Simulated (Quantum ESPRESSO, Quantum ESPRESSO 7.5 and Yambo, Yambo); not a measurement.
**Beyond one shot: CF (chair-type functionalised monolayer)**

Aim: iterate the self-energy on CF (chair-type functionalised monolayer) and follow the gap from cycle to cycle.

Method: PBE and many-body steps on it, plane waves, in Quantum ESPRESSO 7.5 and Yambo 5.3.0.

**The experiments to reproduce.**

- Gap 3 eV: optical gap from absorption onset; lower bound for the real band gap; optical absorption spectroscopy; monolayer (highly fluorinated graphene on quartz, XeF2 at 70 C) (“Fluorographene: Two Dimensional Counterpart of Teflon”, 2010, arxiv:1006.3016).

## Step 1: Starting point

The cell holds 4 atoms: 2 C and 2 F. Cell: a = 2.607 Å, b = 2.607 Å, c = 15.000 Å, α = 90.0°, β = 90.0°, γ = 120.0°. Vacuum lies along c.

The structure was relaxed with PBE. The runs that relaxed it are not among those shown.

## Step 2: Empty states on the mesh, 9×9×1 mesh, 71 bands

This step: Quantum ESPRESSO 7.5; DFT, PBE, plane waves, norm-conserving pseudopotentials.

The sums over transitions need many empty states on a uniform mesh; this step solves for them.

pw.in

```
&control
  calculation = 'nscf'
  prefix = 'x'
  outdir = 'o'
  pseudo_dir = 'pseudo'
/
&system
  ibrav = 0
  nat = 4
  ntyp = 2
  ecutwfc = 74.0
  nbnd = 71
  force_symmorphic = .true.
/
&electrons
  conv_thr = 1e-9
  electron_maxstep = 80
  diago_full_acc = .true.
  diago_thr_init = 5e-6
/
ATOMIC_SPECIES
  C 12.011 C.upf
  F 18.998 F.upf
CELL_PARAMETERS angstrom
  2.6065076832 0.0000000002 0.0000000000
  -1.3032538418 2.2573018687 0.0000000000
  0.0000000000 0.0000000000 15.0000000000
ATOMIC_POSITIONS crystal
  C 0.3333333333 0.6666666667 0.5163894685
  C 0.6666666667 0.3333333333 0.4836105315
  F 0.3333333333 0.6666666667 0.6078480406
  F 0.6666666667 0.3333333333 0.3921519594
K_POINTS automatic
  9 9 1 0 0 0
```

Started as:

```bash
$ OMP_NUM_THREADS=1 mpirun -n 8 pw.x -nk 4 -in pw.in > pw.out
```

Output:

```text
Program PWSCF v.7.5 starts

     This program is part of the open-source Quantum ESPRESSO suite
     for quantum simulation of materials; please cite
         "P. Giannozzi et al., J. Phys.:Condens. Matter 21 395502 (2009);
         "P. Giannozzi et al., J. Phys.:Condens. Matter 29 465901 (2017);
         "P. Giannozzi et al., J. Chem. Phys. 152 154105 (2020);
     in publications or presentations arising from this work. More details at

     Atomic positions and unit cell read from directory:
     o/x.save/

     Message from routine setup:
[...]
33.4055  33.6287  33.6574  34.0242  35.0918  35.4498  35.6186  36.6332
    37.5161  37.8562  38.3722  38.8442  38.9353  39.7996  40.0016  40.3305
    40.8206  41.0490  41.1758  41.8774  42.1027  42.6022  42.9713

          k =-0.0000 0.3849 0.0000 (  6394 PWs)   bands (ev):

     [... further k-points ...]

     highest occupied, lowest unoccupied level (ev):    -2.8997    0.2999

     XML data file, pseudopotentials, collected wavefunctions

=------------------------------------------------------------------------------=
   JOB DONE.
=------------------------------------------------------------------------------=
```

Elapsed: 6.3 s, on 8 MPI ranks of Arm Neoverse V1, shared host; peak memory 0.53 GiB.

Numbers from this step:

```
gap                                                           : 3.200 eV
k of the valence top                                          : 0, 0, 0
k of the conduction bottom                                    : 0, 0, 0
least direct gap                                              : 3.200 eV
k points computed                                             : 12
lowest point of the top converged band, above the valence top : 43.50 eV
```

On this mesh the gap is 3.200 eV.

The density comes from a self-consistent run that is not shown.

## Step 3: Conversion and set-up

This step: Yambo 5.3.0; conversion and set-up on PBE, plane waves, norm-conserving pseudopotentials.

The states are converted to the many-body program's format and the q mesh is built.

Started as:

```bash
$ (cd o/x.save; p2y > p2y.log; mv SAVE ../..); yambo > setup.log
```

Output:

```text
 Yambo, version 5.3.0

 [02] CORE Variables Setup
 =========================

  [02.01] Unit cells
  ==================

  Cell kind             :  HCP
  Atoms in the cell     :  C  F
  number of C  atoms    :  2
  number of F  atoms    :  2

  List of atomic masses
  Mass of C     :  12.01100
  Mass of F     :  18.99800

  List of atomic coordinates    : [cc]
  C1       : -0.49824E-09   2.8438       14.638      order 1
  C2       :   2.46279   1.42189  13.70837  order 2
  F1       : -0.49824E-09   2.8438       17.230      order 3
[...]
K/Q-points units:
 rlu = crystal or reduced units; cc = cartesian coordinates; iku = interal k-units

 Q [ 1]         [rlu]:  0.000000  0.000000  0.000000
 Q [ 2]         [rlu]:  0.21816E-16  0.11111       0.0000
 Q [ 3]         [rlu]:  0.43632E-16  0.22222       0.0000
[...]
Q [ 8]         [rlu]:  0.111111  0.333333  0.000000
 Q [ 9]         [rlu]:  0.111111  0.444444  0.000000
 Q [10]         [rlu]:  0.222222  0.222222  0.000000
 Q [11]         [rlu]:  0.222222  0.333333  0.000000
 Q [12]         [rlu]:  0.333333  0.333333  0.000000

  [03.01] X indexes
  =================

   [03.01.01] Sigma indexes
   ========================

 [06] Game Over & Game summary
```

## Step 4: G0W0

Now the one-shot GW correction: screening in the RPA, then the self-energy of the levels asked for.

This step: G0W0 on PBE, plane waves, norm-conserving pseudopotentials.

gw1.in

```
HF_and_locXC
gw0
dyson
ppa
em1d
rim_cut
rim_w
RandQpts= 3000000
RandGvec= 100 RL
CUTGeo= "slab z"
RandGvecW= 9 RL
EXXRLvcs= 74 Ry
VXCRLvcs= 296 Ry
Chimod= "HARTREE"
% BndsRnXp
 1 | 71 |
%
NGsBlkXp= 10.5 Ry
% LongDrXp
 1 | 1 | 0 |
%
% GbndRnge
 1 | 71 |
%
DysSolver= "n"
ExtendOut
PPAPntXp= 27.21138 eV
% QPkrange
 1 | 12 | 3 | 17 |
%
```

Started as:

```bash
$ OMP_NUM_THREADS=1 mpirun -n 8 yambo -F gw1.in -J gw1 -C gw1 > gw1.log
```

Output:

```text
 Yambo, version 5.3.0

 [02] CORE Variables Setup
 =========================

  [... cell, symmetries and grids as in the set-up ...]

  [02.05] Energies & Occupations
  ==============================

  [X] === General ===
  [X] Electronic Temperature                        :  0.000000  0.000000 [eV K]
  [X] Bosonic    Temperature                        :  0.000000  0.000000 [eV K]
  [X] Finite Temperature mode                       : no
  [X] El. density                                   :  0.24928E+24 [cm-3]
  [X] Fermi Level                                   : -2.899677 [eV]

  [X] === Gaps and Widths ===
  [X] Conduction Band Min                           :  3.199541 [eV]
  [X] Valence Band Max                              :  0.000000 [eV]
  [X] Filled Bands                                  :  11
  [X] Empty Bands                                   :   12   71
  [X] Direct Gap                                    :  3.199541 [eV]
  [X] Direct Gap localized at k                     :  1
  [X] Indirect Gap                                  :  3.199541 [eV]
  [X] Indirect Gap between kpts                     :  1  1
  [X] Last valence band width                       :  2.951580 [eV]
  [X] 1st conduction band width                     :  5.716030 [eV]

 [03] Transferred momenta grid and indexing
 ==========================================

 IBZ Q-points                                      :  12
 BZ  Q-points                                      :   81

 K/Q-points units:
 rlu = crystal or reduced units; cc = cartesian coordinates; iku = interal k-units

 Q [ 1]         [rlu]:  0.000000  0.000000  0.000000
 Q [ 2]         [rlu]:  0.21816E-16  0.11111       0.0000
 Q [ 3]         [rlu]:  0.43632E-16  0.22222       0.0000
 Q [ 4]         [rlu]:  0.65449E-16  0.33333       0.0000
 Q [ 5]         [rlu]:  0.87265E-16  0.44444       0.0000
 Q [ 6]         [rlu]:  0.111111  0.111111  0.000000
 Q [ 7]         [rlu]:  0.111111  0.222222  0.000000
 Q [ 8]         [rlu]:  0.111111  0.333333  0.000000
 Q [ 9]         [rlu]:  0.111111  0.444444  0.000000
 Q [10]         [rlu]:  0.222222  0.222222  0.000000
 Q [11]         [rlu]:  0.222222  0.333333  0.000000
 Q [12]         [rlu]:  0.333333  0.333333  0.000000

 [04] Coloumb potential Random Integration (RIM)
 ===============================================

 Performing RIM of v_slab

  [04.01] RIM initialization
  ==========================

  * Diagonal components only detected *

  8 x (sBL volume)        :  0.041135 [a.u.]
  sBZ random points       :  3000000
  Points outside the sBZ  :  24000829
  RL volume               :  0.416489 [a.u.]
  Integrated volume       :  0.416474 [a.u.]

  [04.02] RIM integrals
  =====================

  Gamma point sphere radius             :  0.038429 [a.u.]
  Points outside the sphere             :  2398884
  [Int_sBZ(q=0) 1/q^2]*(Vol_sBZ)^(-1/3) =:  7.480206
                                 should be <:  7.795600

  Summary of Coulomb integrals for non-metallic bands |Q|[au] RIM/Bare

  Q [1] 0.100000E-4 0.959542 * Q [2] 0.163662 0.993556
  Q [6] 0.283472 1.023483 * Q [3] 0.327325 1.022666
  Q [7] 0.433010 1.017374 * Q [4] 0.490987 1.014339
  Q [10] 0.566943 1.011256 * Q [8] 0.590093 1.010422
  Q [5] 0.654650 1.008534 * Q [11] 0.713388 1.007245
  Q [9] 0.749995 1.006540 * Q [12] 0.850415 1.005104
  Non-periodic chartesian directions : none
  Optical renormalization            :  28.34589 [au]
  Polarizability dimension           : length

 [05] Coloumb potential CutOffslab
 =================================

 Cut directionsZ
 Slab Cutoff:Z
 Symmetry test passed : yes

 [06] Dipoles
 ============

  [06.01] Setup: observables and procedures
  =========================================

 [07] Dynamic Dielectric Matrix (PPA)
 ====================================

 [SLK-Inversion]  Pools        :  2
 [SLK-Inversion]  BLACS grid   :  2  2

 [WR./gw1//ndb.pp]---------------------------------------------------------------
  Brillouin Zone Q/K grids (IBZ/BZ)                :   12   81   12   81
[...]
<6|nlXC|6> = -27.29782  0.12482E-17 <6|lXC|6> = -20.52859 -0.94408E-16
 <7|nlXC|7> = -27.29780 -0.83669E-17 <7|lXC|7> = -20.52858  0.000000
 <8|nlXC|8> = -31.41077 -0.11624E-17 <8|lXC|8> = -23.34395 -0.37763E-15
[...]
Corrections @ K [2] :  [eV]
[...]
Corrections @ K [3] :  [eV]
[...]
Corrections @ K [4] :  [eV]
[...]
Corrections @ K [5] :  [eV]
[...]
[... 6 further k-points ...]
  Corrections @ K [12] :  [eV]
[...]
<15|nlXC|15> = -7.384597  0.59429E-18 <15|lXC|15> = -16.03437 -0.18882E-15
 <16|nlXC|16> = -7.384597  0.82983E-18 <16|lXC|16> = -16.03436  0.94408E-16
 <17|nlXC|17> = -5.005453 -0.47047E-18 <17|lXC|17> = -10.74111  0.11801E-16

  [08.01] Hartree-Fock occupations report
  =======================================

  [Hartree-Fock] === General ===
  [Hartree-Fock] Electronic Temperature             :  0.000000  0.000000 [eV K]
  [Hartree-Fock] Bosonic    Temperature             :  0.000000  0.000000 [eV K]
  [Hartree-Fock] Finite Temperature mode            : no
  [Hartree-Fock] El. density                        :  0.24928E+24 [cm-3]
  [Hartree-Fock] Fermi Level                        : -2.899677 [eV]

  [Hartree-Fock] === Gaps and Widths ===
  [Hartree-Fock] Conduction Band Min                :  8.754157 [eV]
  [Hartree-Fock] Valence Band Max                   : -4.404843 [eV]
  [Hartree-Fock] Filled Bands                       :  11
  [Hartree-Fock] Empty Bands                        :   12   71
  [Hartree-Fock] Direct Gap                         :  13.15900 [eV]
  [Hartree-Fock] Direct Gap localized at k          :  1
  [Hartree-Fock] Indirect Gap                       :  13.15900 [eV]
  [Hartree-Fock] Indirect Gap between kpts          :  1  1
  [Hartree-Fock] Last valence band width            :  5.851660 [eV]
  [Hartree-Fock] 1st conduction band width          :  8.017226 [eV]

 [09] Dyson equation: Newton solver
 ==================================

  [09.01] RIM-W interpolation
  ===========================

  [WARNING] RIM-W works only for 2D semiconductors with slab cutoff
  Found compatible q grid: 2D
  q_min[ 1 ]:  0.11111      0.24358E-12   0.0000     [rlu]
   0.111111  0.055556  0.000000 [iku]
  q_min[ 2 ]:  0.21816E-16  0.11111       0.0000     [rlu]
  -0.98446E-11  0.11111       0.0000     [iku]
  G-vectors :   9
  G-vectors loaded:   63
  Number of interpolated frequencies:  2

  Evaluating coefficients q = 0
  Evaluating coefficients q = 0

  [09.02] RIM-W integrals
  =======================

  8 x (sBL volume)        :  0.041135 [a.u.]
  sBZ random points       :  3000000
  Points outside the sBZ  :  24000829
  RL volume               :  0.416489 [a.u.]
  Integrated volume       :  0.416474 [a.u.]

  [09.03] RIM integrals
  =====================

  Comparison between head Wc = W - v averages: < Wc > [au] RIM-W/RIM

   < -Wc [Q = 1] > 0.125305E-1 0.690379E-5 * < -Wc [Q = 2] > 0.003043 0.002926
   < -Wc [Q = 3] > 0.621741E-3 0.611626E-3 * < -Wc [Q = 4] > 0.225003E-3 0.222866E-3
   < -Wc [Q = 5] > 0.106368E-3 0.105750E-3 * < -Wc [Q = 6] > 0.883962E-3 0.867305E-3
   < -Wc [Q = 7] > 0.311450E-3 0.308304E-3 * < -Wc [Q = 8] > 0.140880E-3 0.140054E-3
   < -Wc [Q = 9] > 0.742711E-4 0.740201E-4 * < -Wc [Q = 10] > 0.157504E-3 0.156652E-3
   < -Wc [Q = 11] > 0.861520E-4 0.858970E-4 * < -Wc [Q = 12] > 0.533620E-4 0.532858E-4

  Comparison between head Wc = W - v averages: < Wc > [au] RIM-W/RIM

   < -Wc [G = 1,G`=0] > 0.125305E-1 0.690379E-5 * < -Wc [G = 2,G`=0] >-0.001230 0.000000
   < -Wc [G = 3,G`=0] >-0.001230 0.000000 * < -Wc [G = 4,G`=0] > 0.541189E-4  0.00000
   < -Wc [G = 5,G`=0] > 0.541219E-4  0.00000 * < -Wc [G = 6,G`=0] > 0.132724E-4  0.00000
   < -Wc [G = 7,G`=0] > 0.132690E-4  0.00000 * < -Wc [G = 8,G`=0] >-0.455684E-5  0.00000
   < -Wc [G = 9,G`=0] >-0.455655E-5  0.00000

 [10] G0W0 (W PPA)
 =================

 [  GW  ] Bands range     :    1   71
 [GW/PPA] G damping       :  0.100000 [eV]

 QP @ state[ 1 ] K range:   1  12
 QP @ state[ 1 ] b range:   3  17

  Sc/G bands                                       :    1   71
  Sc/G damping                                     :  0.100000 ev
  Sc bands terminator                              : no
  Sx RL components                                 :   6461

  QP @ state[ 1 ] K range                          :   1  12
  QP @ state[ 1 ] b range                          :   3  17
  GF energies kind                                 : Perdew, Burke & Ernzerhof(X)+Perdew, Burke & Ernzerhof(C)
  GF WF`s kind                                     : Perdew, Burke & Ernzerhof(X)+Perdew, Burke & Ernzerhof(C)
  Xs energies kind                                 : Perdew, Burke & Ernzerhof(X)+Perdew, Burke & Ernzerhof(C)
  Xs WF`s kind                                     : Perdew, Burke & Ernzerhof(X)+Perdew, Burke & Ernzerhof(C)

 [14] Game Over & Game summary
```

Numbers from this step:

| Item | Value |
| --- | --- |
| G0W0 gap on the mesh | 6.925 eV |
| starting gap on the mesh | 3.200 eV |
| k of the valence top | 0, 0, 0 |
| k of the conduction bottom | 0, 0, 0 |
| least direct G0W0 gap on the computed points | 6.925 eV |
| Z at the valence top | 0.8390 |
| Z at the conduction bottom | 0.8593 |

The gap on the mesh goes from 3.20 eV to 6.92 eV, a correction of +3.73 eV.

[end of part 1 of 2]

[Paths, hosts, dates, memory and timing lines, banners, echoed tables and standing remarks are left out of the program output.]

[Logs are printed without paths, hosts, clocks, repeated set-up lines and the standing remarks that a program may print on its own settings, such as how far it seeks lower states.]

[Runs of the session that timed out or met a known fault of the program may be left out.]

[Hosts, paths, dates, database ids (printed as entryN), source tags and the programs' standing remarks are cut or masked in the printed files.]
